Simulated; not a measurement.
# KCd13 (Fm-3c): relaxation for a chemical potential

Wanted: KCd13 (Fm-3c) at rest, in the settings of the defect cells.

Program: an electronic-structure code. Level of theory: plane-wave PAW DFT, PBEsol; relaxation of a reference phase for chemical potentials; PAW set soft_1. Results are calculated unless marked as measured.

## (1) The starting structure

The structure is cubic, space group Fm-3c (No. 226). Conventional cell: a = 13.866 Å, b = 13.866 Å, c = 13.866 Å, α = 90.00°, β = 90.00°, γ = 90.00°. Nearest to K lie 24 Cd at 4.02 Å. Cd has 11 Cd at 2.87 to 4.07 Å and 2 K at 4.02 Å nearest. Nearest to Cd lie 12 Cd at 3.01 Å. Farther neighbours are not listed.

## (2) Reference phase

Lattice and positions are set free, within the symmetry that the program keeps.

Input file pbesol/input.yaml:

```yaml
crystal:
  lattice:
    - [0.0, 6.9328111, 6.9328111]
    - [6.9328111, 0.0, 6.9328111]
    - [6.9328111, 6.9328111, 0.0]
  atoms:
    - { symbol: K, position: [0.75, 0.75, 0.75] }
    - { symbol: K, position: [0.25, 0.25, 0.25] }
    - { symbol: Cd, position: [0.80136392, 0.44062622, 0.55937378] }
    - { symbol: Cd, position: [0.30136392, 0.69863608, 0.05937378] }
    - { symbol: Cd, position: [0.05937378, 0.94062622, 0.30136392] }
    - { symbol: Cd, position: [0.30136392, 0.94062622, 0.69863608] }
    - { symbol: Cd, position: [0.94062622, 0.30136392, 0.05937378] }
    - { symbol: Cd, position: [0.94062622, 0.69863608, 0.30136392] }
    - { symbol: Cd, position: [0.05937378, 0.30136392, 0.69863608] }
    - { symbol: Cd, position: [0.55937378, 0.44062622, 0.19863608] }
    - { symbol: Cd, position: [0.19863608, 0.44062622, 0.80136392] }
    - { symbol: Cd, position: [0.44062622, 0.19863608, 0.55937378] }
    - { symbol: Cd, position: [0.19863608, 0.80136392, 0.55937378] }
    - { symbol: Cd, position: [0.44062622, 0.55937378, 0.80136392] }
    - { symbol: Cd, position: [0.55937378, 0.80136392, 0.44062622] }
    - { symbol: Cd, position: [0.80136392, 0.19863608, 0.44062622] }
    - { symbol: Cd, position: [0.80136392, 0.55937378, 0.19863608] }
    - { symbol: Cd, position: [0.05937378, 0.69863608, 0.94062622] }
    - { symbol: Cd, position: [0.69863608, 0.30136392, 0.94062622] }
    - { symbol: Cd, position: [0.69863608, 0.94062622, 0.05937378] }
    - { symbol: Cd, position: [0.30136392, 0.05937378, 0.94062622] }
    - { symbol: Cd, position: [0.94062622, 0.05937378, 0.69863608] }
    - { symbol: Cd, position: [0.69863608, 0.05937378, 0.30136392] }
    - { symbol: Cd, position: [0.55937378, 0.19863608, 0.80136392] }
    - { symbol: Cd, position: [0.44062622, 0.80136392, 0.19863608] }
    - { symbol: Cd, position: [0.19863608, 0.55937378, 0.44062622] }
    - { symbol: Cd, position: [0.0, 0.0, 0.0] }
    - { symbol: Cd, position: [0.5, 0.5, 0.5] }
basis:
  ecutwfc: 420
  xc_grid: 2
hamiltonian:
  xc: pbesol
  pseudopotentials: { kind: paw, paw: { folder: soft_1 }, xc_functional: pbe }
kpoints:
  mp_grid: { grid: [5, 5, 5] }
scf:
  occupations: { method: fermi_dirac, width: 0.05 }
  max_iter: 150
output:
  forces: true
  stress: true
relax:
  f_tol: 0.01
  max_steps: 60
  cell: {}
checkpoint:
  write: "../pbesol.run"
  compress: false
  write_wavefunctions: false
  write_every: 100000
```

Command:

```
$ dft run input.yaml --threads 4 --pin off --max-ram 7536MiB --backend cpu --events-out ev --progress --plain --runs-dir out
```

Numbers of over 12 decimals in the logs are rounded to 6 here.

Output:

```text
[... repeated set-up lines and file paths are left out, and long positions are rounded to six places ...]
Engine: dft, aarch64-unknown-linux-gnu
Pseudopotentials: kind: paw
Pseudopotential: K, paw, valence charge 9, recommended cutoff 420 eV (normal), soft_1/K.paw
Pseudopotential: Cd, paw, valence charge 20, recommended cutoff 420 eV (normal), soft_1/Cd.paw
Functional definition: PBEsol
  exchange = pbesol_x
  correlation = pbesol_c
Crystal: 28 atoms, lattice volume = 666.435 Å³
Basis set: ecut = 420 eV, 13107 PW (Γ), exchange–correlation on 144×144×144 points (8 copies of the dense FFT grid, shifted against one another)
Bands: 323, of which v1, the nominal top of the filled ones, is band 269 counted from 1 (268 counted from 0)
Symmetry: 48 space group operations
Space group: Fm-3c (ITA 226), of the structure as read, at distance tolerance 8.7e-5 Å
k-points: 10 of 125
Non-local potential: K, projectors of the file, l = 0: 3, l = 1: 2, l = 2: 2
Non-local potential: Cd, projectors of the file, l = 0: 3, l = 1: 2, l = 2: 2, l = 3: 1
PAW form: soft (Blöchl's): semilocal exchange-correlation on the pseudo side does not see the compensation charge
PAW frozen core: K, regenerated for the run's functional, and the local potential with it (the file was generated under x = pbe(κ = 0.804, μ = 0.219515), c = pbe(β = 0.066725))
PAW frozen core: Cd, regenerated for the run's functional, and the local potential with it (the file was generated under x = pbe(κ = 0.804, μ = 0.219515), c = pbe(β = 0.066725))
PAW one-centre angular grid: K, 110 points (default); XC on 64 Gauss nodes
PAW one-centre angular grid: Cd, 590 points (default); XC on 64 Gauss nodes
Initial density: superposition of atomic densities (chi_scale 0.1, normalization cell, long waves kept (reshape's long-wave potential 0.02 eV rms))
Initial wavefunctions: pseudopotential atomic-orbital guess
Functional: x = pbesol(κ = 0.804, μ = 0.123457), c = pbesol(β = 0.046)
SCF iter   1: F=—  HF=-215826.794622 eV  |F-HF|=—  |Δ(HF+E_count)|=         —  Δρ=3.91e-2  dr2=1.86e1  ethr=3.10e-3  ⟨swp⟩=5.6  Hψ=10732  notcnv=0  defer=82
preconditioner: auto → LDOS  [metal: Δε(μ)=0.013 eV  Ē_g=11.655 eV  σ=0.050 eV  W_gap=0.07  n_scr=180 (ndim 8)  ℏωp=26.0 eV  f_vac=0.103  D(μ)=8.00/eV (n_scr^D=26)  β→1.0]
SCF iter   2: F=—  HF=-215825.909314 eV  |F-HF|=—  |Δ(HF+E_count)|=   8.85e-1  Δρ=4.85e-2  dr2=1.24e1  ethr=3.10e-3  ⟨swp⟩=3.0  Hψ=6386  notcnv=0  defer=418
SCF iter   3: F=—  HF=-215821.418692 eV  |F-HF|=—  |Δ(HF+E_count)|=    4.49e0  Δρ=7.54e-3  dr2=3.30e-1  ethr=2.31e-3  ⟨swp⟩=2.8  Hψ=5618  notcnv=0  defer=418
SCF iter   4: F=—  HF=-215821.299782 eV  |F-HF|=—  |Δ(HF+E_count)|=   1.19e-1  Δρ=1.23e-3  dr2=1.61e-2  ethr=6.13e-5  ⟨swp⟩=2.5  Hψ=5277  notcnv=0  defer=418
SCF iter   5: F=—  HF=-215821.298350 eV  |F-HF|=—  |Δ(HF+E_count)|=   1.43e-3  Δρ=4.51e-4  dr2=1.78e-3  ethr=2.99e-6  ⟨swp⟩=2.1  Hψ=4455  notcnv=0  defer=418
SCF iter   6: F=—  HF=-215821.298252 eV  |F-HF|=—  |Δ(HF+E_count)|=   9.86e-5  Δρ=1.36e-4  dr2=7.58e-5  ethr=3.31e-7  ⟨swp⟩=2.0  Hψ=4463  notcnv=0  defer=418
SCF iter   7: F=—  HF=-215821.298989 eV  |F-HF|=—  |Δ(HF+E_count)|=   7.37e-4  Δρ=2.49e-5  dr2=3.09e-6  ethr=1.41e-8  ⟨swp⟩=2.0  Hψ=4880  notcnv=0  defer=418
SCF iter   8: F=—  HF=-215821.298990 eV  |F-HF|=—  |Δ(HF+E_count)|=   1.21e-6  Δρ=8.79e-6  dr2=4.40e-7  ethr=5.74e-10  ⟨swp⟩=2.0  Hψ=5501  notcnv=0  defer=418
SCF iter   9: F=-215821.298990 eV  HF=-215821.298990 eV  |F-HF|=1.10e-8  |Δ(HF+E_count)|=   4.30e-8  Δρ=1.63e-6  dr2=1.27e-8  ethr=1.86e-11  ⟨swp⟩=4.0  Hψ=10163  notcnv=0
SCF 1 converged in 9 iterations: F = -215821.298990 eV  dr2 = 1.27e-8
  greatest PAW one-centre occupation: 1.000 electrons in one spin orbital (limit 2), on the Cd atom at site 27 (counted from 0), in its partial waves of l = 0
relax step   1: F+E_penalty+E_count = -215821.29899043 eV  Δ(F+E_penalty+E_count) = +0.000e0 eV  max|allowed force component| = 3.176e-2 eV/Å  Δτ_max = 0.0000 Å  P = -1.727 GPa  Ω = 666.435 Å³  (9 SCF iters, dr2 threshold 1.00e-7 eV, accepted)
[... the SCF cycles and remarks between the steps are left out from here to the last step ...]
relax step   2: F+E_penalty+E_count = -215821.41963256 eV  Δ(F+E_penalty+E_count) = -1.206e-1 eV  max|allowed force component| = 3.528e-2 eV/Å  Δτ_max = 0.0088 Å  P = +0.656 GPa  Ω = 635.314 Å³  energy of the carried Pulay correction = +3.988e-3 eV  (6 SCF iters, dr2 threshold 2.80e-6 eV, accepted)
relax step   3: F+E_penalty+E_count = -215821.43640639 eV  Δ(F+E_penalty+E_count) = -1.677e-2 eV  max|allowed force component| = 2.472e-3 eV/Å  Δτ_max = 0.0055 Å  P = -0.059 GPa  Ω = 643.478 Å³  energy of the carried Pulay correction = +2.911e-3 eV  (5 SCF iters, dr2 threshold 1.08e-6 eV, accepted)
relax step   4: F+E_penalty+E_count = -215821.43664221 eV  Δ(F+E_penalty+E_count) = -2.358e-4 eV  max|allowed force component| = 3.502e-4 eV/Å  Δτ_max = 0.0004 Å  P = -0.002 GPa  Ω = 642.784 Å³  energy of the carried Pulay correction = +3.002e-3 eV  (5 SCF iters, dr2 threshold 8.84e-9 eV, accepted)
Initial wavefunctions: pseudopotential atomic-orbital guess (no wavefunctions were taken with the density)
iter 1 solved again at ethr=5.56e-9 eV; its pass at ethr=3.10e-3 eV (dr2=2.99e-5 eV) is discarded
SCF iter   1: F=—  HF=-215821.433500 eV  |F-HF|=—  |Δ(HF+E_count)|=         —  Δρ=4.97e-5  dr2=2.86e-6  ethr=5.56e-9  ⟨swp⟩=3.9  Hψ=19431  notcnv=0
SCF iter   2: F=—  HF=-215821.433501 eV  |F-HF|=—  |Δ(HF+E_count)|=   8.92e-7  Δρ=3.09e-5  dr2=4.05e-6  ethr=5.32e-10  ⟨swp⟩=2.0  Hψ=5918  notcnv=0
SCF iter   3: F=—  HF=-215821.433499 eV  |F-HF|=—  |Δ(HF+E_count)|=   1.56e-6  Δρ=1.14e-5  dr2=6.05e-7  ethr=5.32e-10  ⟨swp⟩=2.0  Hψ=5918  notcnv=0
SCF iter   4: F=—  HF=-215821.433499 eV  |F-HF|=—  |Δ(HF+E_count)|=   2.17e-7  Δρ=2.47e-6  dr2=2.83e-8  ethr=1.13e-10  ⟨swp⟩=2.0  Hψ=4538  notcnv=0
SCF iter   5: F=—  HF=-215821.433499 eV  |F-HF|=—  |Δ(HF+E_count)|=   8.64e-9  Δρ=4.11e-7  dr2=1.07e-9  ethr=5.27e-12  ⟨swp⟩=2.9  Hψ=5322  notcnv=0
SCF iter   6: F=-215821.433499 eV  HF=-215821.433499 eV  |F-HF|=1.16e-10  |Δ(HF+E_count)|=  2.91e-10  Δρ=3.07e-8  dr2=8.22e-12  ethr=1.00e-12  ⟨swp⟩=4.0  Hψ=9884  notcnv=0
SCF 5 converged in 6 iterations: F = -215821.433499 eV  dr2 = 8.22e-12
relax step   5: F+E_penalty+E_count = -215821.43349907 eV  Δ(F+E_penalty+E_count) = +3.143e-3 eV  max|allowed force component| = 3.294e-4 eV/Å  Δτ_max = 0.0000 Å  P = -0.001 GPa  Ω = 642.784 Å³  stress off target by 1.47e-3 GPa  SCF on the basis re-selected at this cell (its energy is not comparable with the rows above)  (6 SCF iters)
basis re-selected at this cell: Δ(F+E_penalty+E_count) = +3.143e-3 eV, ΔP = +0.001 GPa vs the last step (what re-selecting the basis moved, of the pressure what is left beyond the Pulay correction that the steps carried, after the strain that the cell walked [...]
SCF converged after 6 iterations
Free energy (F): -215821.433499 eV
Harris-Foulkes:  -215821.433499 eV  (|F-HF|=1.16e-10)
Internal energy: -215821.391744 eV  (E = F + TS)
E sigma→0 (E₀):  -215821.412622 eV
Entropy (-TS):   -0.041755 eV (-1.491 meV/atom)
Fermi energy:    13.022114 eV
--- Per-component energies (eV) ---
  E_band       = -11123.088659
  E_kinetic    = 11970.857594
  E_local      = -92249.260489  (includes V_loc(G=0)·N_el)
  E_nonlocal   = 3174.761312
  E_hartree    = 42937.268982
  E_xc         = -4333.036822
  E_vxc        = -5446.574074  (∫ρ·V_xc dr)
  E_paw        = -106242.589705  (= ΣΔE_a)
  E_vpaw       = -14447.419457  (= ΣTr[D̂ρ^β])
  E_aug_tail   = 0.008083  (compensation charges beyond the density's cutoff)
  E_ewald      = -71088.507450
  E_core_change = 9.106752  (= ΣΔE_core)
  E_smearing   = -0.041755  (= −TS)
  E_closure    = -0.000000  (closes the sum)
  Σ components = -215821.433499   (vs F -215821.433499, Δ=0.00e0)
--- Forces (eV/Å), atoms counted from 1 ---
  atom   1  K     -0.00000000     0.00000000    -0.00000000
  atom   2  K      0.00000000    -0.00000000     0.00000000
  atom   3  Cd     0.00000000     0.00032942    -0.00025927
  atom   4  Cd     0.00025927     0.00032942     0.00000000
  atom   5  Cd    -0.00025927     0.00032942    -0.00000000
  atom   6  Cd    -0.00032942     0.00000000    -0.00025927
  atom   7  Cd     0.00032942     0.00000000    -0.00025927
  atom   8  Cd     0.00000000    -0.00025927    -0.00032942
  atom   9  Cd    -0.00000000     0.00025927     0.00032942
  atom  10  Cd    -0.00032942     0.00025927    -0.00000000
  atom  11  Cd    -0.00025927    -0.00000000    -0.00032942
  atom  12  Cd     0.00025927    -0.00000000    -0.00032942
  atom  13  Cd     0.00032942     0.00025927    -0.00000000
  atom  14  Cd     0.00032942    -0.00025927     0.00000000
  atom  15  Cd    -0.00025927     0.00000000     0.00032942
  atom  16  Cd    -0.00032942    -0.00025927     0.00000000
  atom  17  Cd     0.00025927     0.00000000     0.00032942
  atom  18  Cd    -0.00032942    -0.00000000     0.00025927
  atom  19  Cd    -0.00025927    -0.00032942    -0.00000000
  atom  20  Cd    -0.00000000     0.00025927    -0.00032942
  atom  21  Cd     0.00000000    -0.00025927     0.00032942
  atom  22  Cd     0.00025927    -0.00032942     0.00000000
  atom  23  Cd     0.00032942     0.00000000     0.00025927
  atom  24  Cd    -0.00000000     0.00032942     0.00025927
  atom  25  Cd     0.00000000    -0.00032942    -0.00025927
  atom  26  Cd    -0.00000000    -0.00032942     0.00025927
  atom  27  Cd    -0.00000000    -0.00000000     0.00000000
  atom  28  Cd     0.00000000    -0.00000000    -0.00000000
  max |Σ_I F_I| component: 4.02e-17 eV/Å
--- Stress (GPa, compression-positive) ---
       -0.001474       0.000000       0.000000
        0.000000      -0.001474      -0.000000
        0.000000      -0.000000      -0.001474
  P = ⅓ Tr σ = -0.0015 GPa (-0.015 kbar)
--- Relaxed structure (4 steps of the walk, 4 accepted, 1 SCFs on fresh bases) ---
  F+E_penalty+E_count = -215821.43349907 eV   max|allowed force component| = 3.294e-4 eV/Å   (the final SCF, on the basis selected at the relaxed cell)
  cell:  # Å, volume = 642.7841 Å³
    - [0, 6.849808, 6.849808]
    - [6.849808, 0, 6.849808]
    - [6.849808, 6.849808, 0]
  atoms:
    - { symbol: K, position: [0.750000, 0.750000, 0.750000] }
    - { symbol: K, position: [0.25, 0.25, 0.25] }
    - { symbol: Cd, position: [0.801119, 0.440221, 0.559779] }
    - { symbol: Cd, position: [0.301119, 0.698881, 0.059779] }
    - { symbol: Cd, position: [0.059779, 0.940221, 0.301119] }
    - { symbol: Cd, position: [0.301119, 0.940221, 0.698881] }
    - { symbol: Cd, position: [0.940221, 0.301119, 0.059779] }
    - { symbol: Cd, position: [0.940221, 0.698881, 0.301119] }
    - { symbol: Cd, position: [0.059779, 0.301119, 0.698881] }
    - { symbol: Cd, position: [0.559779, 0.440221, 0.198881] }
    - { symbol: Cd, position: [0.198881, 0.440221, 0.801119] }
    - { symbol: Cd, position: [0.440221, 0.198881, 0.559779] }
    - { symbol: Cd, position: [0.198881, 0.801119, 0.559779] }
    - { symbol: Cd, position: [0.440221, 0.559779, 0.801119] }
    - { symbol: Cd, position: [0.559779, 0.801119, 0.440221] }
    - { symbol: Cd, position: [0.801119, 0.198881, 0.440221] }
    - { symbol: Cd, position: [0.801119, 0.559779, 0.198881] }
    - { symbol: Cd, position: [0.059779, 0.698881, 0.940221] }
    - { symbol: Cd, position: [0.698881, 0.301119, 0.940221] }
    - { symbol: Cd, position: [0.698881, 0.940221, 0.059779] }
    - { symbol: Cd, position: [0.301119, 0.059779, 0.940221] }
    - { symbol: Cd, position: [0.940221, 0.059779, 0.698881] }
    - { symbol: Cd, position: [0.698881, 0.059779, 0.301119] }
    - { symbol: Cd, position: [0.559779, 0.198881, 0.801119] }
    - { symbol: Cd, position: [0.440221, 0.801119, 0.198881] }
    - { symbol: Cd, position: [0.198881, 0.559779, 0.440221] }
    - { symbol: Cd, position: [-1.1205414457909366e-19, 0, 0] }
    - { symbol: Cd, position: [0.5, 0.5, 0.5] }
```

Run time: 3 min. Hardware: 4 threads of Arm Neoverse V2, shared host; peak memory 4.2 GiB; 12 min of CPU time.

Relaxation path:

```csv
step,energy less that of the first step (eV),largest force component (eV/Å),pressure (GPa),volume (Å³)
1,0.0000,0.0318,-1.73,666.44
2,-0.1206,0.0353,0.66,635.31
3,-0.1374,0.0025,-0.06,643.48
4,-0.1377,0.0003,0.00,642.78
5*,-0.1345,0.0003,0.00,642.78
```

Relaxation steps marked * repeat the geometry before them on a plane-wave basis chosen anew for their cell, so energy and pressure can jump there.

The run keeps the 48 symmetry operations that it works with, so distortions that break them were not tested.

```csv
"conventional cell, symmetrised",before,after,change
a (Å),13.866,13.700,-1.2 %
b (Å),13.866,13.700,-1.2 %
c (Å),13.866,13.700,-1.2 %
volume (Å³/atom),23.80,22.96,-3.5 %
```

Final coordinates:

```xyz
28
Lattice="0.0000 6.8498 6.8498 6.8498 0.0000 6.8498 6.8498 6.8498 0.0000" Properties=species:S:1:pos:R:3 pbc="T T T"
K    10.2747   10.2747   10.2747
K     3.4249    3.4249    3.4249
Cd    6.8498    9.3219    8.5029
Cd    5.1967    2.4721    6.8498
Cd    8.5029    2.4721    6.8498
Cd   11.2275    6.8498    8.5029
Cd    2.4721    6.8498    8.5029
Cd    6.8498    8.5029   11.2275
Cd    6.8498    5.1967    2.4721
Cd    4.3777    5.1967    6.8498
Cd    8.5029    6.8498    4.3777
Cd    5.1967    6.8498    4.3777
Cd    9.3219    5.1967    6.8498
Cd    9.3219    8.5029    6.8498
Cd    8.5029    6.8498    9.3219
Cd    4.3777    8.5029    6.8498
Cd    5.1967    6.8498    9.3219
Cd   11.2275    6.8498    5.1967
Cd    8.5029   11.2275    6.8498
Cd    6.8498    5.1967   11.2275
Cd    6.8498    8.5029    2.4721
Cd    5.1967   11.2275    6.8498
Cd    2.4721    6.8498    5.1967
Cd    6.8498    9.3219    5.1967
Cd    6.8498    4.3777    8.5029
Cd    6.8498    4.3777    5.1967
Cd    0.0000    0.0000    0.0000
Cd    6.8498    6.8498    6.8498
```

This step gave:

| Quantity | Value |
| --- | --- |
| energy per atom on the program's zero | -7707.9076 eV |

The relaxation ends with a largest force component of 3.3e-4 eV/Å and a pressure of 0.00 GPa.

## (3) Summary of results

| Quantity | Value |
| --- | --- |
| formation energy from K (bcc) and Cd (hcp) | -0.068 eV/atom |
| volume per atom, start and end | 23.80 and 22.96 Å³ |
| cell vectors at the end, lengths | 9.687, 9.687, 9.687 Å |

**Reading.** The cell shrank by 3.5 % in volume. The energy per atom is on the program's own zero and has a meaning only in differences between runs alike.

[Logs are printed without paths, hosts, clocks, repeated set-up lines and the standing remarks that a program may print on its own settings, such as how far it seeks lower states.]

[Elemental Th, Pa, Ac and Ra were run at their measured lattice, without relaxation.]

[Hosts, paths, dates, database ids (printed as entryN), source tags and the programs' standing remarks are cut or masked in the printed files.]
